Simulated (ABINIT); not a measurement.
# Quasiparticle gap of CsAuBr3 (I4/mmm) in ABINIT, part 2 of 3

Aim: the G0W0 gap of CsAuBr3 (I4/mmm) on LDA, step by step.

ABINIT 10.8.3; LDA and many-body steps on it, plane waves. Known limits of the many-body steps: not at the basis limit; d shell near the gap, gap tends to lie low; no spin-orbit coupling; coarse k mesh.

So far. Step 2 (Ground state): The gap is direct, at (-0.250, 0.250, 0.250).

**3. Bands along the symmetry lines**

Level of this step: DFT, LDA, plane waves, norm-conserving pseudopotentials (ABINIT).

Levels along a band path, at the cheap level, show where the edges lie and whether the meshes to come will hold them.

run.abi

```
acell 3*1.0 Angstrom
rprim 
  -3.879600000000 3.879600000000 5.653950000000
  3.879600000000 -3.879600000000 5.653950000000
  3.879600000000 3.879600000000 -5.653950000000
ntypat 3
znucl 55 79 35
natom 10
typat 1 1 2 2 3 3 3 3 3 3
xred 
  0.750000000000 0.250000000000 0.500000000000
  0.250000000000 0.750000000000 0.500000000000
  0.000000000000 0.000000000000 0.000000000000
  0.500000000000 0.500000000000 0.000000000000
  0.222000000000 0.222000000000 0.444000000000
  0.222000000000 0.778000000000 0.000000000000
  0.778000000000 0.778000000000 0.556000000000
  0.778000000000 0.222000000000 0.000000000000
  0.712200000000 0.712200000000 0.000000000000
  0.287800000000 0.287800000000 0.000000000000
pp_dirpath "pseudos"
pseudos "Cs.upf, Au.upf, Br.upf"
ecut 28
iscf -2
irdden 1
kptopt 0
nkpt 31
kpt 
  0.00000000 0.00000000 0.00000000
  0.00000000 0.00000000 0.16666667
  0.00000000 0.00000000 0.33333333
  0.00000000 0.00000000 0.50000000
  0.08333333 0.08333333 0.41666667
  0.16666667 0.16666667 0.33333333
  0.25000000 0.25000000 0.25000000
  0.16666667 0.33333333 0.16666667
  0.08333333 0.41666667 0.08333333
  0.00000000 0.50000000 0.00000000
  0.00000000 0.33333333 0.00000000
  0.00000000 0.16666667 0.00000000
  0.00000000 0.00000000 0.00000000
  0.16666667 0.16666667 -0.16666667
  0.33333333 0.33333333 -0.33333333
  0.50000000 0.50000000 -0.50000000
  0.45590303 0.54409697 -0.45590303
  0.41180605 0.58819395 -0.41180605
  0.36770908 0.63229092 -0.36770908
  -0.36770908 0.36770908 0.36770908
  -0.24513939 0.24513939 0.24513939
  -0.12256969 0.12256969 0.12256969
  0.00000000 0.00000000 0.00000000
  0.00000000 0.00000000 0.50000000
  -0.07847272 0.07847272 0.50000000
  -0.15694545 0.15694545 0.50000000
  -0.23541817 0.23541817 0.50000000
  0.50000000 0.50000000 -0.23541817
  0.50000000 0.50000000 -0.32361211
  0.50000000 0.50000000 -0.41180606
  0.50000000 0.50000000 -0.50000000
istwfk *1
nband 56
nbdbuf 2
tolwfr 1e-08
nstep 40
prtwf 0
prtvol 0
indata_prefix "in"
outdata_prefix "out"
tmpdata_prefix "tmp"
```

The run is started by

```bash
$ OMP_NUM_THREADS=1 mpirun -n 4 abinit run.abi > log
```

Numbers of over 12 decimals in the logs are rounded to 6 here.

The log of the run:

```text
.Version 10.8.3 of ABINIT. v10.8.2 released Aug 2026.

 Symmetries : space group I4/m m m (#139); Bravais tI (body-center tetrag.)
[... echo of the input left out ...]
== DATASET  1 ==================================================================
-   mpi_nproc: 4, omp_nthreads: 1 (-1 if OMP is not activated)

--- !DatasetInfo
iteration_state: {dtset: 1, }
dimensions: {natom: 10, nkpt: 31, mband: 56, nsppol: 1, nspinor: 1, nspden: 1, mpw: 16300, }
cutoff_energies: {ecut:  28.0, pawecutdg:  -1.0, }
electrons: {nelect:   9.80000000E+01, charge:   0.00000000E+00, occopt:   1.00000000E+00, tsmear:   1.00000000E-02, }

 Real(R)+Recip(G) space primitive vectors, cartesian coordinates (Bohr,Bohr^-1):
 R(1)= -7.3313815  7.3313815 10.6844170  G(1)=  0.0000000  0.0682000  0.0467971
 R(2)=  7.3313815 -7.3313815 10.6844170  G(2)=  0.0682000  0.0000000  0.0467971
 R(3)=  7.3313815  7.3313815-10.6844170  G(3)=  0.0682000  0.0682000  0.0000000
 Unit cell volume ucvol=  2.2971135E+03 bohr^3
 Angles (23,13,12)=  1.20998783E+02  1.20998783E+02  8.82785913E+01 degrees

 getcut: wavevector=  0.0000  0.0000  0.0000  ngfft=  72  72  72
         ecut(hartree)=     28.000   => boxcut(ratio)=   2.03066

--- Pseudopotential description ------------------------------------------------
- Cs Generated using ONCVPSP code by D. R. Hamann
- 55.00000   9.00000  201201                  znucl, zion, pspdat
12 -1012 3 -1 2328                            pspcod,pspxc,lmax,lloc,mmax
     nproj     2     2     2     2
  pspatm : epsatm=   21.68725381
         --- l  ekb(1:nproj) -->
             0    6.247599    0.778427
             1    6.343167    0.797067
             2    3.778962    0.917083
[...]
pspatm: atomic psp has been read  and splines computed

- Au Generated using ONCVPSP code by D. R. Hamann
- 79.00000  19.00000  180309                  znucl, zion, pspdat
12 -1012 3 -1 1324                            pspcod,pspxc,lmax,lloc,mmax
     nproj     2     2     2     1
  pspatm : epsatm=   32.25374102
         --- l  ekb(1:nproj) -->
[...]
3    1.195209
 pspatm: atomic psp has been read  and splines computed

- Br Generated using ONCVPSP code by D. R. Hamann
- 35.00000   7.00000  180309                  znucl, zion, pspdat
12 -1012 2 -1 1084                            pspcod,pspxc,lmax,lloc,mmax
     nproj     2     2     2     0
  pspatm : epsatm=   10.24179696
         --- l  ekb(1:nproj) -->
[...]
pspatm: atomic psp has been read  and splines computed

--------------------------------------------------------------------------------

================================================================================
 prteigrs : about to open file out_EIG
 Non-SCF case, kpt    1 (  0.00000  0.00000  0.00000), residuals and eigenvalues=
  4.38E-09  6.57E-09  2.34E-09  9.16E-09  4.10E-09  7.14E-09  5.67E-09  6.64E-09
[...]
5.2385E-02  1.3660E-01  2.3083E-01  2.6820E-01  2.8449E-01  2.8979E-01
  2.9207E-01  2.9207E-01

--- !ResultsGS
iteration_state: {dtset: 1, }
comment   : Summary of ground state results
lattice_vectors:
- [ -7.3313815,   7.3313815,  10.6844170, ]
- [  7.3313815,  -7.3313815,  10.6844170, ]
- [  7.3313815,   7.3313815, -10.6844170, ]
lattice_lengths: [  14.88809,   14.88809,   14.88809, ]
lattice_angles: [120.999, 120.999,  88.279, ] # degrees, (23, 13, 12)
lattice_volume:   2.2971135E+03
convergence: {deltae:  0.000E+00, res2:  0.000E+00, residm:  9.998E-09, diffor:  0.000E+00, }
etotal    :  -4.36993064E+02
entropy   :   0.00000000E+00
fermie    :   7.11958228E-02
cartesian_stress_tensor: null
pressure_GPa: null
xred      :
- [  7.5000E-01,   2.5000E-01,   5.0000E-01, Cs]
- [  2.5000E-01,   7.5000E-01,   5.0000E-01, Cs]
- [  0.0000E+00,   0.0000E+00,   0.0000E+00, Au]
- [  5.0000E-01,   5.0000E-01,  -3.5787E-18, Au]
- [  2.2200E-01,   2.2200E-01,   4.4400E-01, Br]
- [  2.2200E-01,   7.7800E-01,   1.6069E-18, Br]
- [  7.7800E-01,   7.7800E-01,   5.5600E-01, Br]
- [  7.7800E-01,   2.2200E-01,  -1.3827E-17, Br]
- [  7.1220E-01,   7.1220E-01,  -5.0974E-18, Br]
- [  2.8780E-01,   2.8780E-01,  -2.0599E-18, Br]
cartesian_forces: null
force_length_stats: {min: null, max: null, mean: null, }

 Integrated electronic density in atomic spheres:
 ------------------------------------------------
 Atom  Sphere_radius  Integrated_density
[...]
================================================================================

 ----iterations are completed or convergence reached----

 Mean square residual over all n,k,spin=   69.299E-10; max=  99.976E-10
 reduced coordinates (array xred) for   10 atoms
[...]
0.712200000000      0.712200000000     -0.000000000000
       0.287800000000      0.287800000000     -0.000000000000

 cartesian coordinates (angstrom) at end:
    1      0.000000     3.879600     2.826975
    2      3.879600     0.000000     2.826975
    3      0.000000     0.000000     0.000000
[...]
9      0.000000    -0.000000     8.053486
   10     -0.000000     0.000000     3.254414
 length scales=  1.889726125908  1.889726125908  1.889726125908 bohr
              =  1.000000000000  1.000000000000  1.000000000000 angstroms
 prteigrs : about to open file out_EIG
 Eigenvalues (hartree) for nkpt=  31  k points:
 kpt#   1, nband= 56, wtk=  1.00000, kpt=  0.0000  0.0000  0.0000 (reduced coord)
[...]
kpt#   2, nband= 56, wtk=  1.00000, kpt=  0.0000  0.0000  0.1667 (reduced coord)
[...]
kpt#   3, nband= 56, wtk=  1.00000, kpt=  0.0000  0.0000  0.3333 (reduced coord)
[...]
kpt#  30, nband= 56, wtk=  1.00000, kpt=  0.5000  0.5000 -0.4118 (reduced coord)
[...]
kpt#  31, nband= 56, wtk=  1.00000, kpt=  0.5000  0.5000 -0.5000 (reduced coord)
[...]
0.01995    0.02075    0.02639    0.02639    0.03498    0.03498    0.05186    0.05186
   0.05238    0.13660    0.23083    0.26820    0.28449    0.28979    0.29207    0.29207

== END DATASET(S) ==============================================================
================================================================================

 -outvars: echo values of variables after computation  --------
            nband          56
             nkpt          31
          spgroup         139
 [... the other variables as echoed above ...]

 Calculation completed.
```

The job ended after 6 min (4 MPI ranks of Intel Xeon Platinum 8488C (Sapphire Rapids), shared host; peak memory 0.9 GiB).

This step gave:

```yaml
gap: 0.8841 eV
k_of_the_valence_top: -0.2451, 0.2451, 0.2451
k_of_the_conduction_bottom: -0.2451, 0.2451, 0.2451
least_direct_gap: 0.8841 eV
```

The gap is 0.884 eV, −0.010 eV from the run before at this level.

The electronic bands at the labelled points (eV, zero at the top of the highest filled band):

```csv
point,band 46,band 47,band 48,band 49,band 50,band 51,band 52,band 53
Γ,-0.71,-0.51,-0.38,-0.38,1.77,2.89,4.25,4.81
X,-0.90,-0.72,-0.64,-0.41,1.88,4.41,5.56,5.71
P,-0.93,-0.72,-0.62,-0.62,1.70,4.19,5.11,6.09
N,-0.74,-0.72,-0.52,-0.06,0.89,3.60,3.83,5.39
Γ,-0.71,-0.51,-0.38,-0.38,1.77,2.89,4.25,4.81
M,-1.00,-0.54,-0.54,-0.52,1.77,4.33,5.35,5.79
S,-0.65,-0.58,-0.54,-0.52,1.31,4.44,4.54,5.67
jump to S0,-0.65,-0.58,-0.54,-0.52,1.31,4.44,4.54,5.67
Γ,-0.71,-0.51,-0.38,-0.38,1.77,2.89,4.25,4.81
jump to X,-0.90,-0.72,-0.64,-0.41,1.88,4.41,5.56,5.71
R,-0.69,-0.59,-0.51,-0.40,1.28,4.60,4.70,5.97
jump to G,-0.69,-0.59,-0.51,-0.40,1.28,4.60,4.70,5.97
M,-1.00,-0.54,-0.54,-0.52,1.77,4.33,5.35,5.79
```

**4. Empty states on the mesh, 2×2×2 mesh, 471 bands**

The sums over transitions need many empty states on a uniform mesh; this step solves for them.

run.abi

```
acell 3*1.0 Angstrom
rprim 
  -3.879600000000 3.879600000000 5.653950000000
  3.879600000000 -3.879600000000 5.653950000000
  3.879600000000 3.879600000000 -5.653950000000
ntypat 3
znucl 55 79 35
natom 10
typat 1 1 2 2 3 3 3 3 3 3
xred 
  0.750000000000 0.250000000000 0.500000000000
  0.250000000000 0.750000000000 0.500000000000
  0.000000000000 0.000000000000 0.000000000000
  0.500000000000 0.500000000000 0.000000000000
  0.222000000000 0.222000000000 0.444000000000
  0.222000000000 0.778000000000 0.000000000000
  0.778000000000 0.778000000000 0.556000000000
  0.778000000000 0.222000000000 0.000000000000
  0.712200000000 0.712200000000 0.000000000000
  0.287800000000 0.287800000000 0.000000000000
pp_dirpath "pseudos"
pseudos "Cs.upf, Au.upf, Br.upf"
ecut 28
ngkpt 2 2 2
nshiftk 1
shiftk 0 0 0
kptopt 1
chksymbreak 0
iscf -2
irdden 1
istwfk *1
nband 471
nbdbuf 42
tolwfr 1e-09
nstep 60
prtvol 0
indata_prefix "in"
outdata_prefix "out"
tmpdata_prefix "tmp"
```

The log of the run:

```text
.Version 10.8.3 of ABINIT. v10.8.2 released Aug 2026.

 Symmetries : space group I4/m m m (#139); Bravais tI (body-center tetrag.)
[... echo of the input left out ...]
== DATASET  1 ==================================================================
-   mpi_nproc: 4, omp_nthreads: 1 (-1 if OMP is not activated)

--- !DatasetInfo
iteration_state: {dtset: 1, }
dimensions: {natom: 10, nkpt: 4, mband: 471, nsppol: 1, nspinor: 1, nspden: 1, mpw: 16300, }
cutoff_energies: {ecut:  28.0, pawecutdg:  -1.0, }
electrons: {nelect:   9.80000000E+01, charge:   0.00000000E+00, occopt:   1.00000000E+00, tsmear:   1.00000000E-02, }

 Real(R)+Recip(G) space primitive vectors, cartesian coordinates (Bohr,Bohr^-1):
 R(1)= -7.3313815  7.3313815 10.6844170  G(1)=  0.0000000  0.0682000  0.0467971
 R(2)=  7.3313815 -7.3313815 10.6844170  G(2)=  0.0682000  0.0000000  0.0467971
 R(3)=  7.3313815  7.3313815-10.6844170  G(3)=  0.0682000  0.0682000  0.0000000
 Unit cell volume ucvol=  2.2971135E+03 bohr^3
 Angles (23,13,12)=  1.20998783E+02  1.20998783E+02  8.82785913E+01 degrees

 getcut: wavevector=  0.0000  0.0000  0.0000  ngfft=  72  72  72
         ecut(hartree)=     28.000   => boxcut(ratio)=   2.03066

--- Pseudopotential description ------------------------------------------------
- Cs Generated using ONCVPSP code by D. R. Hamann
- 55.00000   9.00000  201201                  znucl, zion, pspdat
12 -1012 3 -1 2328                            pspcod,pspxc,lmax,lloc,mmax
     nproj     2     2     2     2
  pspatm : epsatm=   21.68725381
         --- l  ekb(1:nproj) -->
             0    6.247599    0.778427
             1    6.343167    0.797067
             2    3.778962    0.917083
[...]
pspatm: atomic psp has been read  and splines computed

- Au Generated using ONCVPSP code by D. R. Hamann
- 79.00000  19.00000  180309                  znucl, zion, pspdat
12 -1012 3 -1 1324                            pspcod,pspxc,lmax,lloc,mmax
     nproj     2     2     2     1
  pspatm : epsatm=   32.25374102
         --- l  ekb(1:nproj) -->
[...]
3    1.195209
 pspatm: atomic psp has been read  and splines computed

- Br Generated using ONCVPSP code by D. R. Hamann
- 35.00000   7.00000  180309                  znucl, zion, pspdat
12 -1012 2 -1 1084                            pspcod,pspxc,lmax,lloc,mmax
     nproj     2     2     2     0
  pspatm : epsatm=   10.24179696
         --- l  ekb(1:nproj) -->
[...]
pspatm: atomic psp has been read  and splines computed

--------------------------------------------------------------------------------

================================================================================
 prteigrs : about to open file out_EIG
 Non-SCF case, kpt    1 (  0.00000  0.00000  0.00000), residuals and eigenvalues=
  5.06E-10  4.32E-10  2.95E-10  3.57E-10  2.86E-10  3.00E-10  2.45E-10  3.30E-10
[...]
-1.9632E+00 -1.9632E+00 -6.6982E-01 -6.6951E-01 -4.6476E-01 -4.4332E-01
 -4.4332E-01 -4.4302E-01 -4.4237E-01 -4.3565E-01 -1.8753E-01 -1.8753E-01
[...]
2.2895E+00  2.2956E+00  2.2956E+00  2.3079E+00  2.3083E+00  2.3095E+00
  2.3198E+00  2.3273E+00  2.3302E+00  2.3316E+00  2.3332E+00  2.3356E+00
[...]
prteigrs : prtvol=0 or 1, do not print more k-points.

--- !ResultsGS
iteration_state: {dtset: 1, }
comment   : Summary of ground state results
lattice_vectors:
- [ -7.3313815,   7.3313815,  10.6844170, ]
- [  7.3313815,  -7.3313815,  10.6844170, ]
- [  7.3313815,   7.3313815, -10.6844170, ]
lattice_lengths: [  14.88809,   14.88809,   14.88809, ]
lattice_angles: [120.999, 120.999,  88.279, ] # degrees, (23, 13, 12)
lattice_volume:   2.2971135E+03
convergence: {deltae:  0.000E+00, res2:  0.000E+00, residm:  9.977E-10, diffor:  0.000E+00, }
etotal    :  -4.36993064E+02
entropy   :   0.00000000E+00
fermie    :   7.11958228E-02
cartesian_stress_tensor: null
pressure_GPa: null
xred      :
- [  7.5000E-01,   2.5000E-01,   5.0000E-01, Cs]
- [  2.5000E-01,   7.5000E-01,   5.0000E-01, Cs]
- [  0.0000E+00,   0.0000E+00,   0.0000E+00, Au]
- [  5.0000E-01,   5.0000E-01,  -3.5787E-18, Au]
- [  2.2200E-01,   2.2200E-01,   4.4400E-01, Br]
- [  2.2200E-01,   7.7800E-01,   1.6069E-18, Br]
- [  7.7800E-01,   7.7800E-01,   5.5600E-01, Br]
- [  7.7800E-01,   2.2200E-01,  -1.3827E-17, Br]
- [  7.1220E-01,   7.1220E-01,  -5.0974E-18, Br]
- [  2.8780E-01,   2.8780E-01,  -2.0599E-18, Br]
cartesian_forces: null
force_length_stats: {min: null, max: null, mean: null, }

 Integrated electronic density in atomic spheres:
 ------------------------------------------------
 Atom  Sphere_radius  Integrated_density
[...]
================================================================================

 ----iterations are completed or convergence reached----

 Mean square residual over all n,k,spin=   50.876E-11; max=  99.765E-11
 reduced coordinates (array xred) for   10 atoms
[...]
0.712200000000      0.712200000000     -0.000000000000
       0.287800000000      0.287800000000     -0.000000000000

 cartesian coordinates (angstrom) at end:
    1      0.000000     3.879600     2.826975
    2      3.879600     0.000000     2.826975
    3      0.000000     0.000000     0.000000
[...]
9      0.000000    -0.000000     8.053486
   10     -0.000000     0.000000     3.254414
 length scales=  1.889726125908  1.889726125908  1.889726125908 bohr
              =  1.000000000000  1.000000000000  1.000000000000 angstroms
 prteigrs : about to open file out_EIG
 Eigenvalues (hartree) for nkpt=   4  k points:
 kpt#   1, nband=471, wtk=  0.12500, kpt=  0.0000  0.0000  0.0000 (reduced coord)
[...]
2.26355    2.26598    2.26972    2.28098    2.28830    2.28923    2.28928    2.28942
   2.28946    2.29558    2.29560    2.30790    2.30827    2.30945    2.31982    2.32731
   2.33020    2.33155    2.33317    2.33563    2.33888    2.34099    2.34542
 prteigrs : prtvol=0 or 1, do not print more k-points.

== END DATASET(S) ==============================================================
================================================================================

 -outvars: echo values of variables after computation  --------
            nband         471
             nkpt           4
          spgroup         139
 [... the other variables as echoed above ...]

 Calculation completed.
```

Run time: 14 min. Hardware: 4 MPI ranks; peak memory 1 GiB.

Numbers from this step:

```
gap                                                           : 0.9502 eV
k of the valence top                                          : 0.5, 0, 0
k of the conduction bottom                                    : 0.5, 0, 0
least direct gap                                              : 0.9502 eV
k points computed                                             : 4
lowest point of the top converged band, above the valence top : 56.5567 eV
```

On this mesh the gap is 0.950 eV. The earlier step found 0.894 eV, so this mesh misses an edge.

**5. Screening, 2×2×2 mesh, 429 bands, screening to 176.9 eV**

The RPA dielectric matrix is built and inverted for each q.

This step: RPA screening on LDA, plane waves, norm-conserving pseudopotentials.

Edit run.abi of step 4 so:

```diff
@@ -28,10 +28,11 @@
 chksymbreak 0
-iscf -2
-irdden 1
 istwfk *1
-nband 471
-nbdbuf 42
-tolwfr 1e-09
-nstep 60
-prtvol 0
+occopt 1
+irdwfk 1
+optdriver 3
+nband 429
+ecuteps 6.5
+inclvkb 2
+awtr 1
+symchi 1
 indata_prefix "in"
```

The log of the run:

```text
.Version 10.8.3 of ABINIT. v10.8.2 released Aug 2026.

 Symmetries : space group I4/m m m (#139); Bravais tI (body-center tetrag.)
[... echo of the input left out ...]
== DATASET  1 ==================================================================
-   mpi_nproc: 4, omp_nthreads: 1 (-1 if OMP is not activated)

--- !DatasetInfo
iteration_state: {dtset: 1, }
dimensions: {natom: 10, nkpt: 4, mband: 429, nsppol: 1, nspinor: 1, nspden: 1, mpw: 16300, }
cutoff_energies: {ecut:  28.0, pawecutdg:  -1.0, }
electrons: {nelect:   9.80000000E+01, charge:   0.00000000E+00, occopt:   1.00000000E+00, tsmear:   1.00000000E-02, }

 SCREENING: Calculation of the susceptibility and dielectric matrices

 Based on a program developped by R.W. Godby, V. Olevano, G. Onida, and L. Reining.
 Incorporated in ABINIT by V. Olevano, G.-M. Rignanese, and M. Torrent.
.Using double precision arithmetic ; gwpc =  8

[... cell and pseudopotentials left out ...]
--------------------------------------------------------------------------------

 ==== K-mesh for the wavefunctions ====
 Number of points in the irreducible wedge :     4
[... list of points left out ...]
 Together with 16 symmetry operations and time-reversal symmetry
 yields     8 points in the full Brillouin Zone.

 ==== Q-mesh for the screening function ====
 Number of points in the irreducible wedge :     4
[... list of points left out ...]
 Together with 16 symmetry operations and time-reversal symmetry
 yields     8 points in the full Brillouin Zone.

 setmesh: FFT mesh size selected  =    72x   72x   72
          total number of points  =       373248

 vcoul_init : cutoff-mode = AUXILIARY_FUNCTION
 q-points for optical limit:   1
     1)      0.000010    0.000020    0.000030

- screening: taking advantage of time-reversal symmetry
- Maximum band index for partially occupied states nbvw = 49
- Remaining bands to be divided among processors   nbcw = 380
- Number of bands treated by each node ~95

 Number of electrons calculated from density =   98.0000; Expected =   98.0000
 average of density, n =  0.042662
 r_s =    1.7754
 omega_plasma =   19.9240 [eV]

 calculating chi0 at frequencies [eV] :
  1    0.000000E+00    0.000000E+00
  2    0.000000E+00    1.992404E+01

--------------------------------------------------------------------------------
  q-point number  1        q = ( 0.000000, 0.000000, 0.000000) [r.l.u.]
--------------------------------------------------------------------------------
[... chi0 elements left out ...]
 For q-point:  0.000010 0.000020 0.000030
  dielectric constant =  21.1972
  dielectric constant without local fields =  25.7717

  Average fulfillment of the sum rule on Im[epsilon] for q-point    1 :     78.64  [%]
[... wings left out ...]
  q-point number  2        q = ( 0.500000, 0.000000, 0.000000) [r.l.u.]
--------------------------------------------------------------------------------
[... chi0 elements left out ...]
  Average fulfillment of the sum rule on Im[epsilon] for q-point    2 :     82.90  [%]

 [... 2 further q-points ...]
```

Wall time 34 min (4 MPI ranks); peak memory 16 GiB.

This step gave:

```yaml
eps_infinity_with_local_fields_on_this_mesh_along_the_program_s_q_direction: 21.20
the_same_without_local_fields: 25.77
plasma_frequency: 19.92 eV
plane_waves_in_the_screening_matrix: 1849
```

Local fields lower ε∞ by 18 %. On a Γ-centred mesh this coarse the value itself is usually too large, while a short band sum pulls it down.

[end of part 2 of 3]

[Paths, hosts, dates, memory and timing lines, banners, echoed tables and standing remarks are left out of the program output.]

[Logs are printed without paths, hosts, clocks, repeated set-up lines and the standing remarks that a program may print on its own settings, such as how far it seeks lower states.]

[Runs of the session that timed out or met a known fault of the program may be left out.]

[Hosts, paths, dates, database ids (printed as entryN), source tags and the programs' standing remarks are cut or masked in the printed files.]

[G0W0 gaps are taken among the corrected bands and points alone; a level outside them can change the order at an edge.]

[Where the unnamed code stands beside ABINIT at settings called matched, ABINIT's density can come from a denser mesh and the files from another edition; pairs whose starting gaps differed by over 0.03 eV were left out, so agreement reads better than it is.]
